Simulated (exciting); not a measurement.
## O K-edge absorption of SrHfO3, all-electron BSE

Wanted: the near-edge spectrum and the bound core excitons at the O K edge of SrHfO3.

Calculated with exciting sodium; X-ray absorption, core-level Bethe-Salpeter equation, exchange and statically screened direct term, Tamm-Dancoff, all-electron LAPW+lo LDA.

This is a report of a sequence of runs, with most program output left out.

### Step 1. Set-up

The structure is tetragonal, space group I4/mcm (No. 140). Conventional cell: a = 5.728 Å, b = 5.728 Å, c = 8.266 Å, α = 90.00°, β = 90.00°, γ = 90.00°. Hf has 6 O at 2.07 Å nearest. Nearest to Sr lie 12 O at 2.62 to 3.20 Å. Nearest to O lie 2 Hf at 2.07 Å and 4 Sr at 2.86 Å. Nearest to O lie 2 Hf at 2.07 Å and 4 Sr at 2.62 to 3.20 Å. Farther neighbours and most contacts between anions are not listed.

As a file:

```xyz
10
Lattice="-2.8640 2.8640 4.1329 2.8640 -2.8640 4.1329 2.8640 2.8640 -4.1329" Properties=species:S:1:pos:R:3 pbc="T T T"
Hf    0.0000    0.0000    0.0000
Hf    0.0000    0.0000    4.1329
Sr    0.0000    2.8640    2.0665
Sr    2.8640    0.0000    2.0665
O     0.0000    0.0000    2.0665
O     0.0000    0.0000    6.1994
O     1.7275   -1.1365    4.1329
O     1.1365    1.7275    4.1329
O     1.7275    1.1365    0.0000
O     1.1365    4.0005    0.0000
```

Differences between curves are given as r.m.s. difference over r.m.s. height.

### Step 2. Ground state

The species files are the program's own, with muffin-tin radii set in the input.

Input file input.xml:

```
<input>
  <title>SrHfO3</title>
  <structure speciespath="." autormt="false" epslat="1.0e-5">
    <crystal>
      <basevect>-5.4121543227 5.4121543227 7.8101171670</basevect>
      <basevect>5.4121543227 -5.4121543227 7.8101171670</basevect>
      <basevect>5.4121543227 5.4121543227 -7.8101171670</basevect>
    </crystal>
    <species speciesfile="Hf.xml" rmt="2.196">
      <atom coord="0.0000000000 0.0000000000 0.0000000000"/>
      <atom coord="0.5000000000 0.5000000000 0.0000000000"/>
    </species>
    <species speciesfile="Sr.xml" rmt="2.415">
      <atom coord="0.7500000000 0.2500000000 0.5000000000"/>
      <atom coord="0.2500000000 0.7500000000 0.5000000000"/>
    </species>
    <species speciesfile="O.xml" rmt="1.592">
      <atom coord="0.2500000000 0.2500000000 0.0000000000"/>
      <atom coord="0.7500000000 0.7500000000 0.0000000000"/>
      <atom coord="0.3015874300 0.8015874300 0.1031748600"/>
      <atom coord="0.8015874300 0.6984125700 0.5000000000"/>
      <atom coord="0.1984125700 0.3015874300 0.5000000000"/>
      <atom coord="0.6984125700 0.1984125700 0.8968251400"/>
    </species>
  </structure>
  <groundstate do="fromscratch" xctype="LDA_PW" ngridk="3 3 4" rgkmax="6.5" gmaxvr="14" nempty="8" swidth="0.001" maxscl="100" epsengy="1e-5"/>
</input>
```

On the command line:

```bash
$ OMP_NUM_THREADS=1 mpirun -n 2 exciting
```

Wall time 9.5 min (2 MPI ranks of Intel Xeon at 2.50GHz (Skylake/Cascade Lake), shared host).

The warnings file holds hints only, no warning.

The mesh shows a gap of 3.99 eV. Core levels (Dirac, from the valence top):

```csv
atom,level,energy (eV)
O,1s1/2,-499.7
```

### Step 3. A richer basis for the empty states

Each species file gets more local orbitals, built from u and its energy derivative at 0.15 Ha and u at 0.9 Ha.

input.xml is that of step 2.

Input file SPECIES.xml, added lines:

```
<lo l="L">  <!-- L = 0, 1, 2, and 3 from Cs on -->
  <wf matchingOrder="0" trialEnergy="0.1500" searchE="false"/>
  <wf matchingOrder="1" trialEnergy="0.1500" searchE="false"/>
  <wf matchingOrder="0" trialEnergy="0.9000" searchE="false"/>
</lo>
```

On the command line:

```bash
$ OMP_NUM_THREADS=1 mpirun -n 2 exciting
```

Wall time 14 min (2 MPI ranks).

Against the first ground state the total energy moves by -7 meV an atom and the gap by 0.00 eV.

### Step 4. Screening, kernels and BSE for O atom 7

The absorber has 2 Hf at 2.07 Å (bent, 157°, site symmetry m2m).

input.xml, as its differences from that of step 3:

```diff
@@ -25,3 +25,20 @@
   </structure>
-  <groundstate do="fromscratch" xctype="LDA_PW" ngridk="3 3 4" rgkmax="6.5" gmaxvr="14" nempty="8" swidth="0.001" maxscl="100" epsengy="1e-5"/>
+  <groundstate do="skip" xctype="LDA_PW" ngridk="3 3 4" rgkmax="6.5" gmaxvr="14" nempty="8" swidth="0.001" maxscl="100" epsengy="1e-5"/>
+  <xs xstype="BSE" ngridk="2 2 3" ngridq="2 2 3" vkloff="0.097 0.273 0.493" rgkmax="6.5" nempty="69" gqmax="3" lmaxapwwf="5" lmaxemat="2" broad="0.01654" tevout="true">
+    <energywindow intv="18.061 19.678" points="439"/>
+    <screening screentype="full" nempty="101"/>
+    <BSE xas="true" xasspecies="3" xasatom="3" xasedge="K" bsetype="singlet" nstlxas="1 65"/>
+    <qpointset>
+      <qpoint>0 0 0</qpoint>
+    </qpointset>
+    <plan>
+      <doonly task="xsgeneigvec"/>
+      <doonly task="writepmatxs"/>
+      <doonly task="scrgeneigvec"/>
+      <doonly task="scrwritepmat"/>
+      <doonly task="screen"/>
+      <doonly task="scrcoulint"/>
+      <doonly task="exccoulint"/>
+    </plan>
+  </xs>
 </input>
```

Input file input.xml for the last start (plan only):

```
  <plan>
    <doonly task="bse"/>
  </plan>
```

On the command line:

```bash
$ OMP_NUM_THREADS=1 mpirun -n 2 exciting
$ OMP_NUM_THREADS=2 exciting
```

The job ended after 45 min (2 MPI ranks).

Wall time by task: xsgeneigvec 47 s, writepmatxs 27 s, scrgeneigvec 42 s, scrwritepmat 24 s, screen 11 min, scrcoulint 11 min, exccoulint 20 min, bse 13 s.

The O K spectrum of O atom 7 (energy from the Kohn–Sham onset, core level to the lowest empty state found on the meshes used, 503.45 eV; the ground-state mesh sets it, and the shifted mesh has its lowest transition 0.22 eV above it; Im ε scaled to the maximum of the singlet run; cut below the end of the band set):

```csv
E (eV),isotropic,ε ⊥ c,ε ∥ c
-4.0,0.02,0.02,0.03
-3.5,0.03,0.03,0.04
-3.0,0.04,0.03,0.05
-2.5,0.05,0.04,0.07
-2.0,0.08,0.06,0.10
-1.5,0.12,0.09,0.17
-1.0,0.22,0.17,0.32
-0.5,0.53,0.41,0.78
0.0,1.15,0.90,1.65
0.5,0.82,0.62,1.22
1.0,0.56,0.41,0.84
1.5,0.50,0.39,0.73
2.0,0.49,0.44,0.59
2.5,0.49,0.50,0.47
3.0,0.50,0.53,0.43
3.5,0.46,0.49,0.40
4.0,0.47,0.48,0.44
4.5,0.51,0.55,0.43
5.0,0.61,0.76,0.31
5.5,0.55,0.71,0.23
6.0,0.41,0.51,0.21
6.5,0.40,0.48,0.25
7.0,0.40,0.48,0.23
7.5,0.32,0.40,0.17
8.0,0.42,0.53,0.20
8.5,0.40,0.49,0.20
9.0,0.32,0.38,0.20
9.5,0.31,0.36,0.23
10.0,0.29,0.32,0.25
10.5,0.23,0.25,0.21
11.0,0.18,0.19,0.16
11.5,0.15,0.16,0.14
12.0,0.14,0.14,0.13
12.5,0.14,0.14,0.14
13.0,0.14,0.13,0.15
13.5,0.15,0.13,0.20
14.0,0.18,0.12,0.30
14.5,0.18,0.10,0.35
15.0,0.14,0.09,0.23
15.5,0.14,0.10,0.20
16.0,0.16,0.14,0.20
16.5,0.14,0.14,0.15
17.0,0.11,0.11,0.12
17.5,0.11,0.10,0.12
18.0,0.11,0.10,0.12
18.5,0.10,0.09,0.11
19.0,0.10,0.09,0.12
19.5,0.11,0.09,0.15
20.0,0.13,0.11,0.17
20.5,0.13,0.11,0.15
21.0,0.14,0.14,0.14
21.5,0.15,0.15,0.13
22.0,0.13,0.14,0.11
22.5,0.11,0.12,0.11
```

Maxima (height): 0.0 eV (1.18), 2.8 eV (0.51), 5.2 eV (0.63), 6.8 eV (0.41), 8.2 eV (0.45) and 14.3 eV (0.19).

The Hamiltonian has 1560 rows. The lowest groups of eigenvalues and the brightest ones, on the scale above (the program counts from the shifted mesh's onset, 0.22 eV higher). Core spinors bring spin-forbidden partners, so dark means forbidden by spin or by symmetry, and the shifted mesh splits states that symmetry would keep together:

```csv
energy (eV),states within 10 meV,relative strength
-0.666,2,0.020
-0.428,2,0.016
-0.300,2,0.041
-0.216,2,0.0034
-0.124,2,0.013
-0.050,1,dark
-0.023,3,0.84
0.008,1,0.39
0.069,1,1.00
0.454,2,0.25
5.266,1,0.24
6.932,2,0.18
8.162,2,0.28
```

### Step 5. Screening, kernels and BSE for O atom 5

The absorber has 2 Hf at 2.07 Å (linear, site symmetry 422). The screening of the first site is kept.

input.xml, as its differences from that of step 4:

```diff
@@ -27,5 +27,5 @@
   <xs xstype="BSE" ngridk="2 2 3" ngridq="2 2 3" vkloff="0.097 0.273 0.493" rgkmax="6.5" nempty="69" gqmax="3" lmaxapwwf="5" lmaxemat="2" broad="0.01654" tevout="true">
-    <energywindow intv="18.061 19.678" points="439"/>
+    <energywindow intv="18.067 19.684" points="439"/>
     <screening screentype="full" nempty="101"/>
-    <BSE xas="true" xasspecies="3" xasatom="3" xasedge="K" bsetype="singlet" nstlxas="1 65"/>
+    <BSE xas="true" xasspecies="3" xasatom="1" xasedge="K" bsetype="singlet" nstlxas="1 65"/>
     <qpointset>
@@ -34,7 +34,3 @@
     <plan>
-      <doonly task="xsgeneigvec"/>
       <doonly task="writepmatxs"/>
-      <doonly task="scrgeneigvec"/>
-      <doonly task="scrwritepmat"/>
-      <doonly task="screen"/>
       <doonly task="scrcoulint"/>
```

Input file input.xml for the last start (plan only):

```
  <plan>
    <doonly task="bse"/>
  </plan>
```

Elapsed: 31 min, on 2 MPI ranks.

Wall time by task: writepmatxs 31 s, scrcoulint 10 min, exccoulint 20 min, bse 12 s.

The O K spectrum of O atom 5 (energy from the Kohn–Sham onset, core level to the lowest empty state found on the meshes used, 503.63 eV; the ground-state mesh sets it, and the shifted mesh has its lowest transition 0.22 eV above it; Im ε scaled to the maximum of the singlet run; cut below the end of the band set):

```csv
E (eV),isotropic,ε ⊥ c,ε ∥ c
-4.5,0.02,0.03,0.01
-4.0,0.03,0.03,0.01
-3.5,0.03,0.04,0.01
-3.0,0.04,0.06,0.01
-2.5,0.06,0.08,0.02
-2.0,0.08,0.12,0.02
-1.5,0.14,0.20,0.02
-1.0,0.29,0.42,0.03
-0.5,0.61,0.89,0.04
0.0,0.94,1.38,0.06
0.5,1.00,1.45,0.10
1.0,0.83,1.16,0.16
1.5,0.59,0.76,0.25
2.0,0.51,0.60,0.34
2.5,0.48,0.48,0.46
3.0,0.45,0.47,0.40
3.5,0.41,0.42,0.40
4.0,0.46,0.40,0.57
4.5,0.51,0.28,0.98
5.0,0.54,0.20,1.21
5.5,0.40,0.17,0.87
6.0,0.34,0.17,0.67
6.5,0.37,0.17,0.78
7.0,0.44,0.17,0.96
7.5,0.50,0.17,1.17
8.0,0.41,0.21,0.82
8.5,0.31,0.21,0.51
9.0,0.26,0.17,0.45
9.5,0.25,0.18,0.41
10.0,0.23,0.21,0.27
10.5,0.20,0.20,0.21
11.0,0.16,0.15,0.19
11.5,0.15,0.13,0.18
12.0,0.14,0.14,0.14
12.5,0.14,0.15,0.11
13.0,0.16,0.18,0.10
13.5,0.20,0.26,0.08
14.0,0.22,0.29,0.07
14.5,0.21,0.28,0.07
15.0,0.15,0.20,0.06
15.5,0.14,0.18,0.06
16.0,0.17,0.22,0.06
16.5,0.16,0.21,0.06
17.0,0.13,0.17,0.05
17.5,0.13,0.17,0.06
18.0,0.13,0.16,0.06
18.5,0.12,0.15,0.06
19.0,0.13,0.17,0.05
19.5,0.13,0.17,0.05
20.0,0.11,0.15,0.05
20.5,0.11,0.14,0.04
21.0,0.10,0.13,0.04
21.5,0.09,0.11,0.04
22.0,0.08,0.10,0.04
22.5,0.08,0.09,0.06
```

Maxima (height): 0.5 eV (1.00), 4.8 eV (0.57), 7.5 eV (0.51), 14.3 eV (0.22) and 16.3 eV (0.17).

The Hamiltonian has 1560 rows. The lowest groups of eigenvalues and the brightest ones, on the scale above (the program counts from the shifted mesh's onset, 0.22 eV higher). Core spinors bring spin-forbidden partners, so dark means forbidden by spin or by symmetry, and the shifted mesh splits states that symmetry would keep together:

```csv
energy (eV),states within 10 meV,relative strength
-0.707,2,0.37
-0.568,2,0.12
-0.289,1,dark
-0.268,1,1.00
-0.210,2,0.14
-0.174,2,0.012
-0.058,1,0.65
0.086,1,0.99
0.449,2,0.39
0.514,2,0.41
0.644,1,0.82
7.647,1,0.71
```

### Step 6. Independent particles

input.xml, as its differences from that of step 5:

```diff
@@ -29,3 +29,3 @@
     <screening screentype="full" nempty="101"/>
-    <BSE xas="true" xasspecies="3" xasatom="1" xasedge="K" bsetype="singlet" nstlxas="1 65"/>
+    <BSE xas="true" xasspecies="3" xasatom="1" xasedge="K" bsetype="IP" nstlxas="1 65"/>
     <qpointset>
@@ -34,5 +34,3 @@
     <plan>
-      <doonly task="writepmatxs"/>
-      <doonly task="scrcoulint"/>
-      <doonly task="exccoulint"/>
+      <doonly task="bse"/>
     </plan>
```

On the command line:

```bash
$ OMP_NUM_THREADS=2 exciting
```

Elapsed: 6 s, on 2 threads.

Maxima (height): 2.5 eV (0.62), 3.8 eV (0.59), 4.9 eV (0.52), 9.3 eV (0.64) and 10.8 eV (0.50); 5 lower ones aren't listed. Against the singlet run the r.m.s. difference is 70 %. Moving the earlier curve by +2.7 eV leaves 33 %. The highest maximum lies at 9.3 eV (0.64), against 0.5 eV (1.00).

### Step 7. Exchange alone

input.xml, as its differences from that of step 6:

```diff
@@ -29,3 +29,3 @@
     <screening screentype="full" nempty="101"/>
-    <BSE xas="true" xasspecies="3" xasatom="1" xasedge="K" bsetype="IP" nstlxas="1 65"/>
+    <BSE xas="true" xasspecies="3" xasatom="1" xasedge="K" bsetype="RPA" nstlxas="1 65"/>
     <qpointset>
```

On the command line:

```bash
$ OMP_NUM_THREADS=2 exciting
```

The job ended after 14 s (2 threads).

Maxima (height): 2.6 eV (0.59), 3.9 eV (0.59), 4.9 eV (0.53), 9.4 eV (0.62) and 10.9 eV (0.51); 4 lower ones aren't listed. Against the independent-particle run the r.m.s. difference is 3 %.

### Step 8. Direct term alone

input.xml, as its differences from that of step 7:

```diff
@@ -29,3 +29,3 @@
     <screening screentype="full" nempty="101"/>
-    <BSE xas="true" xasspecies="3" xasatom="1" xasedge="K" bsetype="RPA" nstlxas="1 65"/>
+    <BSE xas="true" xasspecies="3" xasatom="1" xasedge="K" bsetype="triplet" nstlxas="1 65"/>
     <qpointset>
```

On the command line:

```bash
$ OMP_NUM_THREADS=2 exciting
```

The job ended after 14 s (2 threads).

Maxima (height): 0.0 eV (1.02), 4.7 eV (0.58), 7.5 eV (0.49), 14.2 eV (0.22) and 16.3 eV (0.17). The spectrum differs from the singlet run by 5 % r.m.s. The highest maximum lies at 0.0 eV (1.02), against 0.5 eV (1.00).

### Step 9. Local-field cutoff

Changed against the first singlet run of O atom 5: cutoff of the kernels (bohr⁻¹) from 3 to 1.5.

input.xml, as its differences from that of step 8:

```diff
@@ -26,6 +26,6 @@
   <groundstate do="skip" xctype="LDA_PW" ngridk="3 3 4" rgkmax="6.5" gmaxvr="14" nempty="8" swidth="0.001" maxscl="100" epsengy="1e-5"/>
-  <xs xstype="BSE" ngridk="2 2 3" ngridq="2 2 3" vkloff="0.097 0.273 0.493" rgkmax="6.5" nempty="69" gqmax="3" lmaxapwwf="5" lmaxemat="2" broad="0.01654" tevout="true">
+  <xs xstype="BSE" ngridk="2 2 3" ngridq="2 2 3" vkloff="0.097 0.273 0.493" rgkmax="6.5" nempty="69" gqmax="1.5" lmaxapwwf="5" lmaxemat="2" broad="0.01654" tevout="true">
     <energywindow intv="18.067 19.684" points="439"/>
     <screening screentype="full" nempty="101"/>
-    <BSE xas="true" xasspecies="3" xasatom="1" xasedge="K" bsetype="triplet" nstlxas="1 65"/>
+    <BSE xas="true" xasspecies="3" xasatom="1" xasedge="K" bsetype="singlet" nstlxas="1 65"/>
     <qpointset>
@@ -34,3 +34,6 @@
     <plan>
-      <doonly task="bse"/>
+      <doonly task="xsgeneigvec"/>
+      <doonly task="screen"/>
+      <doonly task="scrcoulint"/>
+      <doonly task="exccoulint"/>
     </plan>
```

Input file input.xml for the last start (plan only):

```
  <plan>
    <doonly task="bse"/>
  </plan>
```

On the command line:

```bash
$ OMP_NUM_THREADS=1 mpirun -n 2 exciting
$ OMP_NUM_THREADS=2 exciting
```

Elapsed: 24 min, on 2 MPI ranks.

Wall time by task: xsgeneigvec 49 s, screen 10 min, scrcoulint 9.3 min, exccoulint 3.2 min, bse 13 s.

These settings are cheaper. The spectrum differs from the singlet run by 11 % r.m.s. The highest maximum lies at 0.7 eV (0.94), against 0.5 eV (1.00). The kernels miss the short-range part of the Coulomb interaction, its components above their cutoff.

```csv
E (eV),first run,this run
-4.0,0.03,0.02
-3.0,0.04,0.04
-2.0,0.08,0.07
-1.0,0.29,0.22
0.0,0.94,0.78
1.0,0.83,0.86
2.0,0.51,0.54
3.0,0.45,0.46
4.0,0.46,0.45
5.0,0.54,0.53
6.0,0.34,0.35
7.0,0.44,0.43
8.0,0.41,0.50
9.0,0.26,0.30
10.0,0.23,0.25
11.0,0.16,0.18
12.0,0.14,0.15
13.0,0.16,0.16
14.0,0.22,0.22
15.0,0.15,0.17
16.0,0.17,0.17
17.0,0.13,0.14
18.0,0.13,0.13
19.0,0.13,0.13
20.0,0.11,0.12
21.0,0.10,0.10
22.0,0.08,0.08
```

(Part 1 of 2 ends here.)

[Logs are printed without paths, hosts, clocks, repeated set-up lines and the standing remarks that a program may print on its own settings, such as how far it seeks lower states.]

[Hosts, paths, dates, database ids (printed as entryN), source tags and the programs' standing remarks are cut or masked in the printed files.]
